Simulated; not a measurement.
# A hole started on one C atom in MgB2C2 (Pnnm)

Aim: find out whether an added hole stays on one C atom in MgB2C2 (Pnnm) by distorting the lattice there, how its energy compares with the band edge, and how the answer depends on the level of theory. The model is a cell of 80 host atoms.

Program: an electronic-structure code. Level of theory: plane-wave PAW DFT, HSE06; relaxation of all atoms of a supercell at fixed charge in a uniform background; PAW set soft_1. Results are calculated unless marked as measured.

In doubt: the hybrid run may have settled on a false gap or state, so the values of those runs are not to be relied on; a hybrid run on one k-point, which bears on gaps, levels and energies.

## 1. Set-up

The cell holds 80 atoms: 16 Mg, 32 B and 32 C. Its edges and angles: a = 8.528 Å, b = 8.528 Å, c = 11.064 Å, α = 90.0°, β = 90.0°, γ = 65.6°. It derives from MgB2C2 (space group Pnnm). Nearest the centre at fractional (0.497, 0.282, 0.625): C55 at 0.00 Å, B45 at 1.72 Å, B52 at 1.74 Å, B72 at 1.74 Å, Mg64 at 2.33 Å, Mg44 at 2.33 Å, Mg42 at 2.39 Å, C78 at 2.72 Å. The cell carries charge +1.

Screening for the image-charge correction: ε∞ = (10.49, 6.47, 9.36), ε0 = (15.97, 10.30, 13.23), computed on the host (DFPT, PBEsol).

The cell's shortest repeat is 8.5 Å.

The centre named in tables marks the trial (one C atom), and distances without another origin count from it. The distances above are those of the displaced start.

## 2. Relaxation with the hole, HSE06

A share of exact exchange removes much of the self-interaction that would spread the carrier over the cell. The share of exact exchange was chosen, not fitted; 1/ε∞ of the host is 0.11. A carrier doesn't trap itself from the perfect lattice, where equivalent sites compete, so the atoms around the trial site start displaced and the spin starts there. The total moment is locked to that of one carrier.

The input, qp1_M1_trap.hrelax/input.yaml:

```yaml
crystal:
  lattice:
    - [4.61713647, 7.17054466, 0.0]
    - [-4.61713647, 7.17054466, 0.0]
    - [0.0, 0.0, 11.06369166]
  atoms:
    - { symbol: Mg, position: [0.0, 0.5, 0.125] }
    - { symbol: Mg, position: [0.5, 0.0, 0.125] }
    - { symbol: Mg, position: [0.0, 0.0, 0.0] }
    - { symbol: Mg, position: [0.5, 0.5, 0.0] }
    - { symbol: B, position: [0.306868, 0.422731, 0.125] }
    - { symbol: B, position: [0.806868, 0.922731, 0.125] }
    - { symbol: B, position: [0.193132, 0.077269, 0.125] }
    - { symbol: B, position: [0.693132, 0.577269, 0.125] }
    - { symbol: B, position: [0.422731, 0.806868, 0.0] }
    - { symbol: B, position: [0.922731, 0.306868, 0.0] }
    - { symbol: B, position: [0.077269, 0.693132, 0.0] }
    - { symbol: B, position: [0.577269, 0.193132, 0.0] }
    - { symbol: C, position: [0.002565, 0.218251, 0.125] }
    - { symbol: C, position: [0.502565, 0.718251, 0.125] }
    - { symbol: C, position: [0.497435, 0.281749, 0.125] }
    - { symbol: C, position: [0.997435, 0.781749, 0.125] }
    - { symbol: C, position: [0.218251, 0.502565, 0.0] }
    - { symbol: C, position: [0.718251, 0.002565, 0.0] }
    - { symbol: C, position: [0.281749, 0.997435, 0.0] }
    - { symbol: C, position: [0.781749, 0.497435, 0.0] }
    - { symbol: Mg, position: [0.0, 0.5, 0.375] }
    - { symbol: Mg, position: [0.5, 0.0, 0.375] }
    - { symbol: Mg, position: [0.0, 0.0, 0.25] }
    - { symbol: Mg, position: [0.5, 0.5, 0.25] }
    - { symbol: B, position: [0.306868, 0.422731, 0.375] }
    - { symbol: B, position: [0.806868, 0.922731, 0.375] }
    - { symbol: B, position: [0.193132, 0.077269, 0.375] }
    - { symbol: B, position: [0.693132, 0.577269, 0.375] }
    - { symbol: B, position: [0.422731, 0.806868, 0.25] }
    - { symbol: B, position: [0.922731, 0.306868, 0.25] }
    - { symbol: B, position: [0.077269, 0.693132, 0.25] }
    - { symbol: B, position: [0.577269, 0.193132, 0.25] }
    - { symbol: C, position: [0.002565, 0.218251, 0.375] }
    - { symbol: C, position: [0.502565, 0.718251, 0.375] }
    - { symbol: C, position: [0.497435, 0.281749, 0.375] }
    - { symbol: C, position: [0.997435, 0.781749, 0.375] }
    - { symbol: C, position: [0.218251, 0.502565, 0.25] }
    - { symbol: C, position: [0.718251, 0.002565, 0.25] }
    - { symbol: C, position: [0.281749, 0.997435, 0.25] }
    - { symbol: C, position: [0.781749, 0.497435, 0.25] }
    - { symbol: Mg, position: [0.0, 0.5, 0.625] }
    - { symbol: Mg, position: [0.5, 0.0, 0.625] }
    - { symbol: Mg, position: [0.0, 0.0, 0.5] }
    - { symbol: Mg, position: [0.5, 0.5, 0.5] }
    - { symbol: B, position: [0.288687, 0.436171, 0.625] }
    - { symbol: B, position: [0.806868, 0.922731, 0.625] }
    - { symbol: B, position: [0.193132, 0.077269, 0.625] }
    - { symbol: B, position: [0.693132, 0.577269, 0.625] }
    - { symbol: B, position: [0.422731, 0.806868, 0.5] }
    - { symbol: B, position: [0.922731, 0.306868, 0.5] }
    - { symbol: B, position: [0.077269, 0.693132, 0.5] }
    - { symbol: B, position: [0.584864, 0.1847, 0.488159] }
    - { symbol: C, position: [0.002565, 0.218251, 0.625] }
    - { symbol: C, position: [0.502565, 0.718251, 0.625] }
    - { symbol: C, position: [0.497435, 0.281749, 0.625], spin: 1.0 }
    - { symbol: C, position: [0.997435, 0.781749, 0.625] }
    - { symbol: C, position: [0.218251, 0.502565, 0.5] }
    - { symbol: C, position: [0.718251, 0.002565, 0.5] }
    - { symbol: C, position: [0.281749, 0.997435, 0.5] }
    - { symbol: C, position: [0.781749, 0.497435, 0.5] }
    - { symbol: Mg, position: [0.0, 0.5, 0.875] }
    - { symbol: Mg, position: [0.5, 0.0, 0.875] }
    - { symbol: Mg, position: [0.0, 0.0, 0.75] }
    - { symbol: Mg, position: [0.5, 0.5, 0.75] }
    - { symbol: B, position: [0.306868, 0.422731, 0.875] }
    - { symbol: B, position: [0.806868, 0.922731, 0.875] }
    - { symbol: B, position: [0.193132, 0.077269, 0.875] }
    - { symbol: B, position: [0.693132, 0.577269, 0.875] }
    - { symbol: B, position: [0.422731, 0.806868, 0.75] }
    - { symbol: B, position: [0.922731, 0.306868, 0.75] }
    - { symbol: B, position: [0.077269, 0.693132, 0.75] }
    - { symbol: B, position: [0.584864, 0.1847, 0.761841] }
    - { symbol: C, position: [0.002565, 0.218251, 0.875] }
    - { symbol: C, position: [0.502565, 0.718251, 0.875] }
    - { symbol: C, position: [0.497435, 0.281749, 0.875] }
    - { symbol: C, position: [0.997435, 0.781749, 0.875] }
    - { symbol: C, position: [0.218251, 0.502565, 0.75] }
    - { symbol: C, position: [0.718251, 0.002565, 0.75] }
    - { symbol: C, position: [0.281749, 0.997435, 0.75] }
    - { symbol: C, position: [0.781749, 0.497435, 0.75] }
  host:
    repeats: [1, 1, 4]
    atoms:
      - { symbol: Mg, position: [0.0, 0.5, 0.5] }
      - { symbol: Mg, position: [0.5, 0.0, 0.5] }
      # ... 18 more atoms of the perfect host
total_charge: 1
basis:
  ecutwfc: 420
  xc_grid: 2
hamiltonian:
  xc: hse06
  pseudopotentials: { kind: paw, paw: { folder: soft_1 } }
kpoints:
  mp_grid: { grid: [1, 1, 1] }
magnetization:
  spin_polarized: true
  initial_magnetization: 1
  spin_locking: { lock_magnetization: hard }
scf:
  occupations: { method: fixed }
  max_iter: 60
output:
  forces: true
  charged_corrections:
    epsilon: [10.49, 6.47, 9.36]
    static_epsilon: [15.97, 10.3, 13.23]
    defect_position: [0.497435, 0.28175, 0.625]
relax:
  f_tol: 0.03
  max_steps: 45
  random_displacement: { amplitude: 0.02, seed: 2093 }
checkpoint:
  write: "../qp1_M1_trap.hrelax.run"
  compress: false
  write_wavefunctions: true
  write_every: 100000
```

Run with:

```sh
$ dft run input.yaml --threads 8 --pin off --max-ram 17899MiB --backend cpu --events-out ev --progress --plain --runs-dir out
```

Numbers of over 12 decimals in the logs are rounded to 6 here.

The program printed:

```text
[... repeated set-up lines and file paths are left out, and long positions are rounded to six places ...]
exact exchange: scf.exx.singularity resolves to wigner_seitz, which cuts the screened interaction at the faces of the exchange supercell's Wigner-Seitz cell, so that each pair interacts once, at the shortest of its separations (the periodic images that this [...]
Engine: dft, aarch64-unknown-linux-gnu
Pseudopotentials: kind: paw
Pseudopotential: Mg, paw, valence charge 10, recommended cutoff 420 eV (normal), soft_1/Mg.paw
Pseudopotential: B, paw, valence charge 3, recommended cutoff 420 eV (normal), soft_1/B.paw
Pseudopotential: C, paw, valence charge 4, recommended cutoff 420 eV (normal), soft_1/C.paw
Functional definition: HSE06
  parameter a = 0.25
  parameter omega = 0.11/bohr
  exchange = pbe_x - a*pbe_x_sr(omega) + a*exact_x_sr(omega)
  correlation = pbe_c
davidson cushion auto → on  (no smearing: the cushion is to keep the highest requested band from converging to the state above it; pin scf.eigensolver.cushion to override)
Crystal: 80 atoms, lattice volume = 732.580 Å³
Basis set: ecut = 420 eV, 14309 PW (Γ), exchange–correlation on 120×120×150 points (8 copies of the dense FFT grid, shifted against one another)
Bands: 272, of which v1, the nominal top of the filled ones, is band 192 counted from 1 (191 counted from 0)
Symmetry: 1 space group operations
k-points: 1
Non-local potential: Mg, projectors of the file, l = 0: 3, l = 1: 2, l = 2: 1
Non-local potential: B, projectors of the file, l = 0: 2, l = 1: 2, l = 2: 1
Non-local potential: C, projectors of the file, l = 0: 2, l = 1: 2, l = 2: 1
PAW form: soft (Blöchl's): semilocal exchange-correlation on the pseudo side does not see the compensation charge
PAW frozen core: Mg, regenerated for the run's functional, and the local potential with it (the file was generated under x = pbe(κ = 0.804, μ = 0.219515), c = pbe(β = 0.066725))
PAW frozen core: B, regenerated for the run's functional, and the local potential with it (the file was generated under x = pbe(κ = 0.804, μ = 0.219515), c = pbe(β = 0.066725))
PAW frozen core: C, regenerated for the run's functional, and the local potential with it (the file was generated under x = pbe(κ = 0.804, μ = 0.219515), c = pbe(β = 0.066725))
PAW one-centre angular grid: Mg, 110 points (default); XC on 96 Gauss nodes
PAW one-centre angular grid: B, 110 points (default); XC on 64 Gauss nodes
PAW one-centre angular grid: C, 110 points (default); XC on 64 Gauss nodes
Initial density: superposition of atomic densities (chi_scale 0.1, normalization cell, long waves kept (reshape's long-wave potential 0.01 eV rms))
Starting moments: Σ|m| = 1 μB on 1 of 80 sites
Initial wavefunctions: pseudopotential atomic-orbital guess
Functional: x = pbe(κ = 0.804, μ = 0.219515), c = pbe(β = 0.066725), warm-up for x = pbe(κ = 0.804, μ = 0.219515) + 0.25 (exact − pbe) at short range (hse, ω = 0.207870 Å⁻¹), c = pbe(β = 0.066725); [...]
iter 1 solved again at ethr=3.00e-2 eV; its pass at ethr=1.00e-1 eV (dr2=1.15e2 eV) is discarded
SCF iter   1: F=—  HF=-43857.330557 eV  |F-HF|=—  |Δ(HF+E_count)|=         —  Δρ=5.67e-2 (↑5.65e-2 ↓5.67e-2)  dr2=1.15e2  dr2_m=1.00e-1  M=1.000 μB ∫|m|=1.104 μB  β_m=0.30  ethr=3.00e-2  ⟨swp⟩=4.0  Hψ=3116  notcnv=0
preconditioner: auto → none  [insulator: Δε(μ)=0.473 eV  Ē_g=13.133 eV  n_scr=194 (ndim 8)  ℏωp=21.9 eV  f_vac=0.000]
SCF iter   2: F=—  HF=-43825.340026 eV  |F-HF|=—  |Δ(HF+E_count)|=    3.20e1  Δρ=2.89e-2 (↑2.86e-2 ↓2.89e-2)  dr2=2.32e1  dr2_m=1.65e-1  M=1.000 μB ∫|m|=1.189 μB  β_m=0.40  ethr=2.99e-2  ⟨swp⟩=4.0  Hψ=1279  notcnv=0
SCF iter   3: F=—  HF=-43821.387925 eV  |F-HF|=—  |Δ(HF+E_count)|=    3.95e0  Δρ=1.45e-2 (↑1.45e-2 ↓1.42e-2)  dr2=1.79e1  dr2_m=6.15e-2  M=1.000 μB ∫|m|=1.163 μB  β_m=0.34  ethr=6.05e-3  ⟨swp⟩=4.0  Hψ=1478  notcnv=0
SCF iter   4: F=—  HF=-43819.337743 eV  |F-HF|=—  |Δ(HF+E_count)|=    2.05e0  Δρ=9.01e-3 (↑8.24e-3 ↓9.01e-3)  dr2=2.59e0  dr2_m=4.71e-2  M=1.000 μB ∫|m|=1.151 μB  β_m=0.35  ethr=4.68e-3  ⟨swp⟩=4.0  Hψ=1342  notcnv=0
SCF iter   5: F=—  HF=-43819.166587 eV  |F-HF|=—  |Δ(HF+E_count)|=   1.71e-1  Δρ=4.79e-3 (↑3.30e-3 ↓4.79e-3)  dr2=5.38e-1  dr2_m=1.97e-2  M=1.000 μB ∫|m|=1.136 μB  β_m=0.32  ethr=6.77e-4  ⟨swp⟩=4.0  Hψ=1293  notcnv=0
SCF iter   6: F=—  HF=-43819.126640 eV  |F-HF|=—  |Δ(HF+E_count)|=   3.99e-2  Δρ=2.36e-3 (↑1.74e-3 ↓2.36e-3)  dr2=8.28e-2  dr2_m=9.67e-3  M=1.000 μB ∫|m|=1.135 μB  β_m=0.41  ethr=1.40e-4  ⟨swp⟩=4.0  Hψ=1308  notcnv=0
SCF iter   7: F=—  HF=-43819.140825 eV  |F-HF|=—  |Δ(HF+E_count)|=   1.42e-2  Δρ=1.04e-3 (↑1.02e-3 ↓1.04e-3)  dr2=4.27e-2  dr2_m=3.24e-3  M=1.000 μB ∫|m|=1.135 μB  β_m=0.38  ethr=2.16e-5  ⟨swp⟩=4.0  Hψ=1389  notcnv=0
SCF iter   8: F=—  HF=-43819.141385 eV  |F-HF|=—  |Δ(HF+E_count)|=   5.60e-4  Δρ=5.58e-4 (↑5.58e-4 ↓4.37e-4)  dr2=1.62e-2  dr2_m=9.28e-4  M=1.000 μB ∫|m|=1.139 μB  β_m=0.33  ethr=1.11e-5  ⟨swp⟩=5.0  Hψ=1365  notcnv=0
SCF iter   9: F=—  HF=-43819.139998 eV  |F-HF|=—  |Δ(HF+E_count)|=   1.39e-3  Δρ=3.55e-4 (↑3.55e-4 ↓2.43e-4)  dr2=1.68e-3  dr2_m=4.46e-4  M=1.000 μB ∫|m|=1.140 μB  β_m=0.37  ethr=4.22e-6  ⟨swp⟩=4.0  Hψ=1295  notcnv=0
SCF iter  10: F=—  HF=-43819.140035 eV  |F-HF|=—  |Δ(HF+E_count)|=   3.69e-5  Δρ=2.01e-4 (↑2.01e-4 ↓1.91e-4)  dr2=2.26e-4  dr2_m=2.24e-4  M=1.000 μB ∫|m|=1.141 μB  β_m=0.44  ethr=4.38e-7  ⟨swp⟩=4.0  Hψ=1353  notcnv=0
SCF iter  11: F=—  HF=-43819.140476 eV  |F-HF|=—  |Δ(HF+E_count)|=   4.41e-4  Δρ=1.21e-4 (↑1.21e-4 ↓1.02e-4)  dr2=1.66e-4  dr2_m=7.11e-5  M=1.000 μB ∫|m|=1.143 μB  β_m=0.43  ethr=5.89e-8  ⟨swp⟩=4.0  Hψ=1602  notcnv=0
SCF iter  12: F=—  HF=-43819.140523 eV  |F-HF|=—  |Δ(HF+E_count)|=   4.70e-5  Δρ=7.10e-5 (↑7.10e-5 ↓5.43e-5)  dr2=9.20e-5  dr2_m=2.02e-5  M=1.000 μB ∫|m|=1.143 μB  β_m=0.40  ethr=4.33e-8  ⟨swp⟩=4.0  Hψ=1481  notcnv=0
SCF iter  13: F=—  HF=-43819.140536 eV  |F-HF|=—  |Δ(HF+E_count)|=   1.21e-5  Δρ=2.85e-5 (↑2.68e-5 ↓2.85e-5)  dr2=1.18e-5  dr2_m=3.92e-6  M=1.000 μB ∫|m|=1.144 μB  β_m=0.42  ethr=2.40e-8  ⟨swp⟩=4.0  Hψ=1395  notcnv=0
SCF iter  14: F=—  HF=-43819.140539 eV  |F-HF|=—  |Δ(HF+E_count)|=   3.89e-6  Δρ=1.75e-5 (↑1.30e-5 ↓1.75e-5)  dr2=3.18e-6  dr2_m=1.15e-6  M=1.000 μB ∫|m|=1.144 μB  β_m=0.44  ethr=3.07e-9  ⟨swp⟩=4.0  Hψ=1424  notcnv=0
SCF iter  15: F=—  HF=-43819.140541 eV  |F-HF|=—  |Δ(HF+E_count)|=   1.55e-6  Δρ=7.90e-6 (↑7.90e-6 ↓6.67e-6)  dr2=3.92e-7  dr2_m=2.87e-7  M=1.000 μB ∫|m|=1.144 μB  β_m=0.47  ethr=8.31e-10  ⟨swp⟩=4.0  Hψ=1416  notcnv=0
[...]
SCF iter   5: F=—  HF=-43831.328977 eV  |F-HF|=—  |Δ(HF+E_count)|=   3.66e-5  Δρ=2.82e-5 (↑2.77e-5 ↓2.82e-5)  dr2=3.80e-5  dr2_m=2.09e-7  M=1.000 μB ∫|m|=1.294 μB  β_m=0.45  ethr=4.89e-8  ⟨swp⟩=4.5  Hψ=1372  notcnv=0
SCF iter   6: F=—  HF=-43831.328972 eV  |F-HF|=—  |Δ(HF+E_count)|=   5.19e-6  Δρ=1.40e-5 (↑1.40e-5 ↓1.38e-5)  dr2=6.81e-6  dr2_m=6.80e-8  M=1.000 μB ∫|m|=1.294 μB  β_m=0.42  ethr=9.73e-9  ⟨swp⟩=5.0  Hψ=1363  notcnv=0
iter 7 solved again at ethr=1.60e-10 eV; its pass at ethr=1.73e-9 eV (dr2=6.13e-7 eV) is discarded
SCF iter   7: F=-43831.328971 eV  HF=-43831.328971 eV  |F-HF|=8.15e-8  |Δ(HF+E_count)|=   9.47e-7  Δρ=6.71e-6 (↑6.71e-6 ↓6.49e-6)  dr2=6.32e-7  dr2_m=2.49e-8  M=1.000 μB ∫|m|=1.294 μB  ethr=1.60e-10  ⟨swp⟩=5.0  Hψ=2591  notcnv=0  defer=2
SCF 10 stopped early in 7 iterations: F = -43831.328971 eV  dr2 = 6.32e-7
  Residual-converged pass: ⟨swp⟩=3.0  Hψ=1067  notcnv=0  max |occ|·‖R‖ = 5.8e-6 eV (tolerance 6.7e-6 eV)  dr2=6.32e-7  dr2_m=2.51e-8  dr2_onsite=4.33e-8  max |Δocc| = 0.0e0
hybrid outer 1: dexx = +2.436e-2 eV, tail = 2.86e-4 eV
SCF iter   1: F=—  HF=-43831.328943 eV  |F-HF|=—  |Δ(HF+E_count)|=         —  Δρ=6.96e-6 (↑6.96e-6 ↓6.88e-6)  dr2=3.39e-7  dr2_m=6.47e-9  M=1.000 μB ∫|m|=1.294 μB  β_m=0.30  ethr=3.73e-7  ⟨swp⟩=4.0  Hψ=1214  notcnv=0
SCF iter   2: F=—  HF=-43831.328944 eV  |F-HF|=—  |Δ(HF+E_count)|=   1.64e-6  Δρ=5.85e-6 (↑5.85e-6 ↓5.80e-6)  dr2=1.86e-7  dr2_m=4.17e-9  M=1.000 μB ∫|m|=1.294 μB  β_m=0.51  ethr=7.79e-11  ⟨swp⟩=7.0  Hψ=2047  notcnv=0  defer=1
SCF iter   3: F=—  HF=-43831.328944 eV  |F-HF|=—  |Δ(HF+E_count)|=   1.98e-7  Δρ=1.39e-6 (↑1.33e-6 ↓1.39e-6)  dr2=1.10e-7  dr2_m=6.81e-10  M=1.000 μB ∫|m|=1.294 μB  β_m=0.48  ethr=4.81e-11  ⟨swp⟩=7.0  Hψ=1512  notcnv=0  defer=3
SCF iter   4: F=-43831.328944 eV  HF=-43831.328944 eV  |F-HF|=5.26e-8  |Δ(HF+E_count)|=   1.81e-8  Δρ=6.62e-7 (↑5.87e-7 ↓6.62e-7)  dr2=5.66e-8  dr2_m=1.87e-10  M=1.000 μB ∫|m|=1.294 μB  ethr=2.78e-11  ⟨swp⟩=6.5  Hψ=1427  notcnv=0  defer=5
SCF 11 converged in 4 iterations: F = -43831.328944 eV  dr2 = 5.66e-8
  Residual-converged pass: ⟨swp⟩=2.0  Hψ=915  notcnv=0  max |occ|·‖R‖ = 5.7e-6 eV (tolerance 6.7e-6 eV)  dr2=5.71e-8  dr2_m=1.91e-10  dr2_onsite=1.69e-9  max |Δocc| = 0.0e0
hybrid outer 2: dexx = +8.292e-7 eV, tail = 1.38e-7 eV, Δε = 1.01e-4 eV (about 5.50e-6 eV left of the loop's levels), ΔF = 2.05e-3 eV/Å (tail 8.61e-4)
the filled states extend beyond the cell (their overlap across the Brillouin zone is 0.000, against 0 in a metal and nearly 1 for localised states). With one k-point a hybrid's gap, moments and forces can then be wrong. [...]
this state was not tested for a lower state beside it, because the functional holds exact exchange (a hybrid, or Hartree-Fock), whose exchange loop this test does not read (fock_operator); [...]
relax step   5: F+E_penalty+E_count = -43831.32894421 eV  Δ(F+E_penalty+E_count) = -2.296e-3 eV  max|allowed force component| = 5.005e-3 eV/Å  Δτ_max = 0.0101 Å  (11 SCF iters, accepted)
hybrid SCF converged: 2 outer / 11 inner (+0 warm-up), last move |dexx| = 8.29e-7 eV, tail = 1.38e-7 eV
Magnetization: 1.0000 μB (192.0000 up, 191.0000 down)
Absolute magnetization: 1.2984 μB (∫|ρ↑−ρ↓|, with the PAW one-centre terms)
Spin contamination: 0.0030 ħ² per cell (⟨S²⟩ above its minimum at these occupations)
Per-site moments (μB) at R_I (Å): [(-0.00047912, 0.950488), (-0.000478609, 0.950510), (-0.000478898, 0.950513), [... 77 left out ...]
Free energy (F): -43831.328944 eV
Harris-Foulkes:  -43831.328944 eV  (|F-HF|=5.26e-8)
Internal energy: -43831.328944 eV  (E = F + TS)
E sigma→0 (E₀):  -43831.328944 eV
Fermi energy:    7.528585 (↑ 7.528585, ↓ 6.992129) eV
--- Per-component energies (eV) ---
  E_band       = -5724.502899
  E_kinetic    = 5525.543821
  E_local      = -31407.747047  (includes V_loc(G=0)·N_el)
  E_nonlocal   = 4086.869410
  E_hartree    = 10788.150309
  E_xc         = -2442.909371
  E_vxc        = -2953.252031  (∫ρ·V_xc dr)
  E_exx        = -1282.820230  (= α·E_x^exact, valence–valence)
  E_paw        = -9778.120981  (= ΣΔE_a)
  E_vpaw       = 13.424419  (= ΣTr[D̂ρ^β])
  E_aug_tail   = -0.001405  (compensation charges beyond the density's cutoff)
  E_ewald      = -19318.782565
  E_core_change = -1.510886  (= ΣΔE_core)
  E_smearing   = -0.000000  (= −TS)
  E_closure    = 0.000000  (closes the sum)
  E_deformation_potential = 16.581942  (in the stress; not in F)
  Σ components = -43831.328944   (vs F -43831.328944, Δ=7.28e-12)
--- Forces (eV/Å), atoms counted from 1 ---
  atom   1  Mg    -0.00098060     0.00027962    -0.00000134
  atom   2  Mg     0.00012164    -0.00061073     0.00018806
  [... 39 atoms left out ...]
  atom  42  Mg    -0.00014764     0.00059250    -0.00030538
  [... 1 atom left out ...]
  atom  44  Mg    -0.00003502     0.00040963    -0.00055362
  atom  45  B     -0.00064175     0.00108026     0.00072122
  [... 6 atoms left out ...]
  atom  52  B     -0.00274884     0.00061928     0.00274742
  [... 2 atoms left out ...]
  atom  55  C      0.00441543    -0.00282979    -0.00170859
  [... 1 atom left out ...]
  atom  57  C      0.00289973     0.00026857    -0.00135888
  [... 6 atoms left out ...]
  atom  64  Mg     0.00006673    -0.00023899     0.00010987
  [... 7 atoms left out ...]
  atom  72  B     -0.00342693     0.00132149    -0.00219395
  [... 4 atoms left out ...]
  atom  77  C      0.00258089     0.00168696    -0.00052078
  atom  78  C      0.00415385    -0.00047091     0.00148423
  [... 2 atoms left out ...]
  max |Σ_I F_I| component: 8.53e-4 eV/Å
--- Charged-cell corrections in eV (Makov–Payne, q = +1.000 e, ε = [15.970, 10.300, 13.230]) ---
  F (periodic)     = -43831.328944  (uncorrected; the corrections below are reported, never added to it)
  E_corr1          = +0.170784  (monopole, q²α_M/2ε̄L, of the cell on which ε is isotropic)
  F Makov-Payne    = -43831.158160  (F + E_corr1; no measured alignment; for a localised charge, not one spread in a band: unchecked)
  no potential alignment in this run, which stands beside a crystal: run the host's input off dft write-host-input, and read the two finished runs by dft place-levels (neither reads a slab, a wire or a sheet, whose cell leaves a vacuum)
--- Band table (eV) ---
  k-point 0 ↑: bands = ["-72.5481", "-72.5480", "-72.5480", "-72.5479", [... 239 left out ...] "16.2633", "16.2634", "16.3028", "16.3029"]
  k-point 0 ↓: bands = ["-72.5488", "-72.5487", "-72.5486", "-72.5485", [... 239 left out ...] "16.2654", "16.2655", "16.3308", "16.3309"]
  guard bands above this table: 25 of the run's 272 bands. The solve was not asked for them (output.publish_guard_bands: true or output.eigenvalues: true publishes all)
--- Relaxed structure (5 steps of the walk, 5 accepted, 0 SCFs on fresh bases) ---
  F+E_penalty+E_count = -43831.32894421 eV   max|allowed force component| = 5.005e-3 eV/Å
  atoms:
    - { symbol: Mg, position: [0.000142, 0.500017, 0.124940] }
    - { symbol: Mg, position: [0.500119, 2.902317931818832e-5, 0.124932] }
    [... 39 atoms left out ...]
    - { symbol: Mg, position: [0.500055, 9.155274693112281e-5, 0.624938] }
    [... 1 atom left out ...]
    - { symbol: Mg, position: [0.500113, 0.500039, 0.499948] }
    - { symbol: B, position: [0.303604, 0.424708, 0.624936] }
    [... 6 atoms left out ...]
    - { symbol: B, position: [0.575440, 0.196530, 0.499927] }
    [... 2 atoms left out ...]
    - { symbol: C, position: [0.496792, 0.285328, 0.624939] }
    [... 1 atom left out ...]
    - { symbol: C, position: [0.214846, 0.503363, 0.499936] }
    [... 6 atoms left out ...]
    - { symbol: Mg, position: [0.500111, 0.500048, 0.749939] }
    [... 7 atoms left out ...]
    - { symbol: B, position: [0.575443, 0.196529, 0.749940] }
    [... 4 atoms left out ...]
    - { symbol: C, position: [0.214826, 0.503359, 0.749937] }
    - { symbol: C, position: [0.714835, 0.003367, 0.749931] }
    [... 2 atoms left out ...]
```

Run time: 5.4 min. Hardware: 8 threads of Arm Neoverse V2, shared host; peak memory 2.3 GiB; 40 min of CPU time.

(Continued in part 2 of 2.)

[Logs are printed without paths, hosts, clocks, repeated set-up lines and the standing remarks that a program may print on its own settings, such as how far it seeks lower states.]

[Hosts, paths, dates, database ids (printed as entryN), source tags and the programs' standing remarks are cut or masked in the printed files.]

[For some hosts the program warned that the k-mesh of the response run may be too coarse for force constants and the static dielectric constant; such warnings are not shown here.]
